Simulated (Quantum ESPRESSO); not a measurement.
# TlCl: valence-band photoemission, part 19 of 20

Aim: the valence spectrum of TlCl from He I to hard X-rays, and which orbitals make each feature.

Quantum ESPRESSO 7.5; DFT, PBE, plane waves, ultrasoft GBRV pseudopotentials, scalar-relativistic (the session's first sound run).

So far. Step 13 (With PBEsol: bands): At this level the gap is 1.94 eV on the path. Step 14 (A coarser DOS mesh: self-consistent run): The run ends at a pressure of 0.49 GPa.

The database entry behind the starting cell differs from later determinations by our own check (0.1 to 0.3 % short, probably kX units), so it need not match the best structure at ambient conditions.

**20. Other settings: self-consistent run: ecutrho = 240.0**

This step: DFT, PBE, plane waves, ultrasoft GBRV pseudopotentials, scalar-relativistic; changed: ecutrho = 240.0 (Quantum ESPRESSO 7.5).

Some settings are changed to see whether the read-outs move.

scf.in reads:

```
&control
  calculation = 'scf'
  prefix = 'pes'
  outdir = './tmp'
  pseudo_dir = './pp'
  tprnfor = .true.
  tstress = .true.
/
&system
  ibrav = 0
  nat = 2
  ntyp = 2
  ecutwfc = 40.0
  ecutrho = 240.0
  occupations = 'smearing'
  nbnd = 18
  smearing = 'fd'
  degauss = 0.00147
/
&electrons
  conv_thr = 1.2e-08
  mixing_beta = 0.5
  electron_maxstep = 120
/
ATOMIC_SPECIES
Tl 204.3800 tl_pbe_v1.2.uspp.F.UPF
Cl 35.4500 cl_pbe_v1.4.uspp.F.UPF
CELL_PARAMETERS angstrom
 3.834000000 0.000000000 0.000000000
 0.000000000 3.834000000 0.000000000
 0.000000000 0.000000000 3.834000000
ATOMIC_POSITIONS crystal
Tl 0.000000000 0.000000000 0.000000000
Cl 0.500000000 0.500000000 0.500000000
K_POINTS automatic
8 8 8 0 0 0
```

On the command line:

```console
> OMP_NUM_THREADS=1 mpirun -n 4 pw.x -nk 4 -in scf.in > scf.out
```

Output:

```text
[banner, memory and clock lines left out]
Program PWSCF v.7.5 starts

          URL

     Message from routine setup:
     using ibrav=0 with symmetry is DISCOURAGED, use correct ibrav instead

     G-vector sticks info

     bravais-lattice index     =            0
     lattice parameter (alat)  =       7.2452  a.u.
     unit-cell volume          =     380.3233 (a.u.)^3
     number of atoms/cell      =            2
     number of atomic types    =            2
     number of electrons       =        20.00
     number of Kohn-Sham states=           18
     kinetic-energy cutoff     =      40.0000  Ry
     charge density cutoff     =     240.0000  Ry
     scf convergence threshold =      1.2E-08
     mixing beta               =       0.5000
     number of iterations used =            8  plain     mixing
     Exchange-correlation=  SLA  PW   PBX  PBC
                           (   1   4   3   4   0   0   0)

     celldm(1)=   7.245210  celldm(2)=   0.000000  celldm(3)=   0.000000
     celldm(4)=   0.000000  celldm(5)=   0.000000  celldm(6)=   0.000000

     crystal axes: (cart. coord. in units of alat)
               a(1) = (   1.000000   0.000000   0.000000 )
               a(2) = (   0.000000   1.000000   0.000000 )
               a(3) = (   0.000000   0.000000   1.000000 )

     reciprocal axes: (cart. coord. in units 2 pi/alat)
               b(1) = (  1.000000  0.000000  0.000000 )
               b(2) = (  0.000000  1.000000  0.000000 )
               b(3) = (  0.000000  0.000000  1.000000 )

     PseudoPot. # 1 for Tl read from file:
     ./pp/tl_pbe_v1.2.uspp.F.UPF
     Pseudo is Ultrasoft + core correction, Zval = 13.0
     Generated by new atomic code, or converted to UPF format
     Using radial grid of  899 points,  6 beta functions with:
                l(1) =   0
                l(2) =   0
                l(3) =   1
                l(4) =   1
                l(5) =   2
                l(6) =   2
     Q(r) pseudized with  6 coefficients,  rinner =    1.100   1.100   1.100
                                                       1.100   1.100

     PseudoPot. # 2 for Cl read from file:
     ./pp/cl_pbe_v1.4.uspp.F.UPF
     Pseudo is Ultrasoft + core correction, Zval =  7.0
     Generated by new atomic code, or converted to UPF format
     Using radial grid of  909 points,  6 beta functions with:
                l(1) =   0
                l(2) =   0
                l(3) =   1
                l(4) =   1
                l(5) =   2
                l(6) =   2
     Q(r) pseudized with  8 coefficients,  rinner =    1.300   1.300   1.300
                                                       1.300   1.300

     atomic species   valence    mass     pseudopotential
     Tl               13.00   204.38000     Tl( 1.00)
     Cl                7.00    35.45000     Cl( 1.00)

     48 Sym. Ops., with inversion, found

   Cartesian axes

     site n.     atom                  positions (alat units)
         1        Tl     tau(   1) = (   0.0000000   0.0000000   0.0000000  )
         2        Cl     tau(   2) = (   0.5000000   0.5000000   0.5000000  )

     number of k points=    35  Fermi-Dirac smearing, width (Ry)=  0.0015
                       cart. coord. in units 2pi/alat
        k(    1) = (   0.0000000   0.0000000   0.0000000), wk =   0.0039062
        k(    2) = (   0.0000000   0.0000000   0.1250000), wk =   0.0234375
        k(    3) = (   0.0000000   0.0000000   0.2500000), wk =   0.0234375
        k(    4) = (   0.0000000   0.0000000   0.3750000), wk =   0.0234375
        k(    5) = (   0.0000000   0.0000000  -0.5000000), wk =   0.0117188
        k(    6) = (   0.0000000   0.1250000   0.1250000), wk =   0.0468750
        k(    7) = (   0.0000000   0.1250000   0.2500000), wk =   0.0937500
        k(    8) = (   0.0000000   0.1250000   0.3750000), wk =   0.0937500
        k(    9) = (   0.0000000   0.1250000  -0.5000000), wk =   0.0468750
        k(   10) = (   0.0000000   0.2500000   0.2500000), wk =   0.0468750
        k(   11) = (   0.0000000   0.2500000   0.3750000), wk =   0.0937500
        k(   12) = (   0.0000000   0.2500000  -0.5000000), wk =   0.0468750
        k(   13) = (   0.0000000   0.3750000   0.3750000), wk =   0.0468750
        k(   14) = (   0.0000000   0.3750000  -0.5000000), wk =   0.0468750
        k(   15) = (   0.0000000  -0.5000000  -0.5000000), wk =   0.0117188
        k(   16) = (   0.1250000   0.1250000   0.1250000), wk =   0.0312500
[...]
k(   28) = (   0.2500000   0.2500000  -0.5000000), wk =   0.0468750
        k(   29) = (   0.2500000   0.3750000   0.3750000), wk =   0.0937500
        k(   30) = (   0.2500000   0.3750000  -0.5000000), wk =   0.0937500
        k(   31) = (   0.2500000  -0.5000000  -0.5000000), wk =   0.0234375
        k(   32) = (   0.3750000   0.3750000   0.3750000), wk =   0.0312500
        k(   33) = (   0.3750000   0.3750000  -0.5000000), wk =   0.0468750
        k(   34) = (   0.3750000  -0.5000000  -0.5000000), wk =   0.0234375
        k(   35) = (  -0.5000000  -0.5000000  -0.5000000), wk =   0.0039062

     Dense  grid:    23847 G-vectors     FFT dimensions: (  36,  36,  36)

     Smooth grid:    13037 G-vectors     FFT dimensions: (  30,  30,  30)

     Check: negative core charge=   -0.000006

     Initial potential from superposition of free atoms

     starting charge      19.9951, renormalised to      20.0000

     negative rho (up, down):  6.887E-02 0.000E+00
     Starting wfcs are   13 randomized atomic wfcs +    5 random wfcs

     per-process dynamical memory:    35.9 Mb

     Self-consistent Calculation

     iteration #  1     ecut=    40.00 Ry     beta= 0.50
     Davidson diagonalization with overlap
     ethr =  1.00E-02,  avg # of iterations =  7.8

     Threshold (ethr) on eigenvalues was too large:
     Diagonalizing with lowered threshold

     Davidson diagonalization with overlap
     ethr =  4.36E-04,  avg # of iterations =  3.1

     negative rho (up, down):  6.901E-02 0.000E+00

     total energy              =    -178.37490143 Ry
     estimated scf accuracy    <       0.08641813 Ry

     iteration #  2     ecut=    40.00 Ry     beta= 0.50
     Davidson diagonalization with overlap
     ethr =  4.32E-04,  avg # of iterations =  2.6

     negative rho (up, down):  6.848E-02 0.000E+00

     total energy              =    -178.39752954 Ry
     estimated scf accuracy    <       0.00720754 Ry

     iteration #  3     ecut=    40.00 Ry     beta= 0.50
     Davidson diagonalization with overlap
     ethr =  3.60E-05,  avg # of iterations =  5.2

     negative rho (up, down):  6.779E-02 0.000E+00

     total energy              =    -178.39859838 Ry
     estimated scf accuracy    <       0.00076770 Ry

     iteration #  4     ecut=    40.00 Ry     beta= 0.50
     Davidson diagonalization with overlap
     ethr =  3.84E-06,  avg # of iterations =  5.0

     negative rho (up, down):  6.777E-02 0.000E+00

     total energy              =    -178.39867031 Ry
     estimated scf accuracy    <       0.00001276 Ry

     iteration #  5     ecut=    40.00 Ry     beta= 0.50
     Davidson diagonalization with overlap
     ethr =  6.38E-08,  avg # of iterations =  4.6

     negative rho (up, down):  6.773E-02 0.000E+00

     total energy              =    -178.39868368 Ry
     estimated scf accuracy    <       0.00000170 Ry

     iteration #  6     ecut=    40.00 Ry     beta= 0.50
     Davidson diagonalization with overlap
     ethr =  8.51E-09,  avg # of iterations =  2.3

     negative rho (up, down):  6.772E-02 0.000E+00

     total energy              =    -178.39868386 Ry
     estimated scf accuracy    <       0.00000078 Ry

     iteration #  7     ecut=    40.00 Ry     beta= 0.50
     Davidson diagonalization with overlap
     ethr =  3.92E-09,  avg # of iterations =  2.0

     negative rho (up, down):  6.772E-02 0.000E+00

     End of self-consistent calculation

          k = 0.0000 0.0000 0.0000 (  1647 PWs)   bands (ev):

    -8.3995  -4.5566  -4.5566  -4.3115  -4.3115  -4.3115   0.8202   3.8545
     3.8545   3.8545  13.1975  13.1975  13.1984  13.1984  13.1984  17.9030
    19.3049  19.3049

          k = 0.0000 0.0000 0.1250 (  1631 PWs)   bands (ev):

    -8.3647  -4.5540  -4.5307  -4.3234  -4.3234  -4.3100   0.6782   3.9139
     3.9139   3.9824  11.6292  13.0109  13.0109  13.2907  14.3800  18.7267
    19.2123  19.2125

          k = 0.0000 0.0000 0.2500 (  1639 PWs)   bands (ev):

    -8.2781  -4.5493  -4.4696  -4.3522  -4.3522  -4.3079   0.3546   4.0624
     4.0624   4.3616   9.8215  12.5603  12.5603  13.5548  15.8271  18.5847
    19.3825  19.3829

          k = 0.0000 0.0000 0.3750 (  1634 PWs)   bands (ev):

    -8.1872  -4.5444  -4.4119  -4.3804  -4.3804  -4.3052   0.0535   4.2195
     4.2195   4.9504   8.2417  12.1171  12.1171  13.9129  17.4110  17.6955
    19.2707  20.0663

          k = 0.0000 0.0000-0.5000 (  1622 PWs)   bands (ev):

    -8.1483  -4.5419  -4.3919  -4.3919  -4.3894  -4.3036  -0.0655   4.2874
     4.2874   5.3791   7.4627  11.9359  11.9359  14.1157  16.9348  19.2644
    19.2907  20.3994

          k = 0.0000 0.1250 0.1250 (  1631 PWs)   bands (ev):

    -8.3324  -4.5405  -4.5159  -4.3330  -4.3241  -4.3196   0.6055   3.6237
     3.9665   4.3643  11.3785  11.8695  12.8969  13.8475  15.0448  18.1453
    18.5273  19.9771

          k = 0.0000 0.1250 0.2500 (  1623 PWs)   bands (ev):

    -8.2522  -4.5313  -4.4572  -4.3555  -4.3500  -4.3181   0.4028   3.5567
     4.0974   4.7427   9.8038  11.7268  12.5938  14.1232  16.2614  17.9303
    18.2320  19.4221

          k = 0.0000 0.1250 0.3750 (  1632 PWs)   bands (ev):

    -8.1685  -4.5256  -4.3987  -4.3776  -4.3764  -4.3151   0.1754   3.7417
     4.2345   5.0144   8.4686  11.5934  12.2637  14.2735  17.5913  18.2469
    18.3684  18.8892

          k = 0.0000 0.1250-0.5000 (  1622 PWs)   bands (ev):

[...]
18.8785  19.4317

          k = 0.0000 0.2500 0.2500 (  1628 PWs)   bands (ev):

[...]
17.5351  20.2374

          k = 0.0000 0.2500 0.3750 (  1621 PWs)   bands (ev):

[...]
18.4212  19.3814

          k = 0.0000 0.2500-0.5000 (  1624 PWs)   bands (ev):

[...]
18.4849  18.8342

          k = 0.0000 0.3750 0.3750 (  1620 PWs)   bands (ev):

[...]
18.1188  19.1625

          k = 0.0000 0.3750-0.5000 (  1638 PWs)   bands (ev):

[...]
17.4091  19.2035

          k = 0.0000-0.5000-0.5000 (  1628 PWs)   bands (ev):

[...]
k = 0.1250 0.1250 0.1250 (  1641 PWs)   bands (ev):

[...]
k = 0.1250 0.1250 0.2500 (  1632 PWs)   bands (ev):

[...]
k = 0.1250 0.1250 0.3750 (  1622 PWs)   bands (ev):

[...]
k = 0.1250 0.1250-0.5000 (  1618 PWs)   bands (ev):

[...]
k = 0.1250 0.2500 0.2500 (  1630 PWs)   bands (ev):

[...]
k = 0.1250 0.2500 0.3750 (  1619 PWs)   bands (ev):

[...]
k = 0.1250 0.2500-0.5000 (  1622 PWs)   bands (ev):

[...]
k = 0.1250 0.3750 0.3750 (  1626 PWs)   bands (ev):

[...]
k = 0.1250 0.3750-0.5000 (  1632 PWs)   bands (ev):

[...]
k = 0.1250-0.5000-0.5000 (  1632 PWs)   bands (ev):

[...]
k = 0.2500 0.2500 0.2500 (  1607 PWs)   bands (ev):

[...]
k = 0.2500 0.2500 0.3750 (  1623 PWs)   bands (ev):

[...]
k = 0.2500 0.2500-0.5000 (  1622 PWs)   bands (ev):

[...]
20.8000  21.0165

          k = 0.2500 0.3750 0.3750 (  1630 PWs)   bands (ev):

[...]
20.5740  20.8505

          k = 0.2500 0.3750-0.5000 (  1618 PWs)   bands (ev):

[...]
21.0697  21.3998

          k = 0.2500-0.5000-0.5000 (  1624 PWs)   bands (ev):

[...]
21.1628  22.0650

          k = 0.3750 0.3750 0.3750 (  1622 PWs)   bands (ev):

    -7.9317  -4.4614  -4.4614  -4.4031  -4.2901  -4.2901   2.0198   3.3231
     3.3231   3.7448   8.6221   8.6221   9.7726  16.6484  17.2715  17.2715
    21.7668  21.8272

          k = 0.3750 0.3750-0.5000 (  1628 PWs)   bands (ev):

    -7.9055  -4.4778  -4.4595  -4.4318  -4.2893  -4.2589   2.3805   3.1921
     3.4803   3.5151   8.3154   8.5115   9.3108  16.8842  17.3805  17.8064
    21.7567  22.1205

          k = 0.3750-0.5000-0.5000 (  1624 PWs)   bands (ev):

    -7.8779  -4.4755  -4.4755  -4.4681  -4.2739  -4.2420   2.9560   3.1907
     3.1907   3.4900   8.2557   8.2557   8.5789  17.2092  18.0157  18.0157
    21.7912  22.0459

          k =-0.5000-0.5000-0.5000 (  1640 PWs)   bands (ev):

    -7.8479  -4.4935  -4.4935  -4.4935  -4.2416  -4.2416   3.2158   3.3677
     3.3677   3.3677   7.9203   7.9203   7.9203  18.2362  18.2363  18.2363
    21.8511  22.4353

     the Fermi energy is     7.0179 ev

!    total energy              =    -178.39868398 Ry
     estimated scf accuracy    <       0.00000001 Ry
     smearing contrib. (-TS)   =      -0.00000000 Ry
     internal energy E=F+TS    =    -178.39868398 Ry

     The total energy is F=E-TS. E is the sum of the following terms:
     one-electron contribution =     -29.56335818 Ry
     hartree contribution      =      28.19454743 Ry
     xc contribution           =     -71.51420132 Ry
     ewald contribution        =    -105.51567191 Ry

     convergence has been achieved in   7 iterations

     negative rho (up, down):  6.772E-02 0.000E+00

     Forces acting on atoms (cartesian axes, Ry/au):

     atom    1 type  1   force =     0.00000000    0.00000000    0.00000000
     atom    2 type  2   force =     0.00000000    0.00000000    0.00000000

     Total force =     0.000000     Total SCF correction =     0.000000

     Computing stress (Cartesian axis) and pressure

     negative rho (up, down):  6.772E-02 0.000E+00
          total   stress  (Ry/bohr**3)                   (kbar)     P=        5.15
   0.00003499   0.00000000   0.00000000            5.15        0.00        0.00
   0.00000000   0.00003499   0.00000000            0.00        5.15        0.00
   0.00000000   0.00000000   0.00003499            0.00        0.00        5.15

     XML data file, charge density, pseudopotentials, collected wavefunctions

                                        0.00s GPU  (     368 calls)
```

The job ended after 5.1 s (4 MPI ranks of Arm Neoverse V1, shared host; 20 s of CPU time).

Numbers from this step:

```yaml
free_energy: -2427.2377 eV
fermi_energy: 7.018 eV
pressure: 0.515 GPa
gap_on_the_k_mesh: 2.084 eV
```

Against step 2 (now other density grid), the free energy moves by -0.4 meV an atom, the gap on the k-mesh stays at 2.08 eV and the pressure goes from 0.493 GPa to 0.515 GPa. The total energy is settled to 1 meV an atom between these two settings.

(Part 19 of 20 ends here.)

[Logs are printed without paths, hosts, clocks, repeated set-up lines and the standing remarks that a program may print on its own settings, such as how far it seeks lower states.]

[Hosts, paths, dates, database ids (printed as entryN), source tags and the programs' standing remarks are cut or masked in the printed files.]

[Maps of the electrostatic potential energy from the unnamed code leave out the sawtooth potential of an applied field or a dipole correction, so their vacuum need not be flat; work functions include it.]

[Peak lists hold at most the 14 tallest peaks of each spectrum; further lines can be left out.]
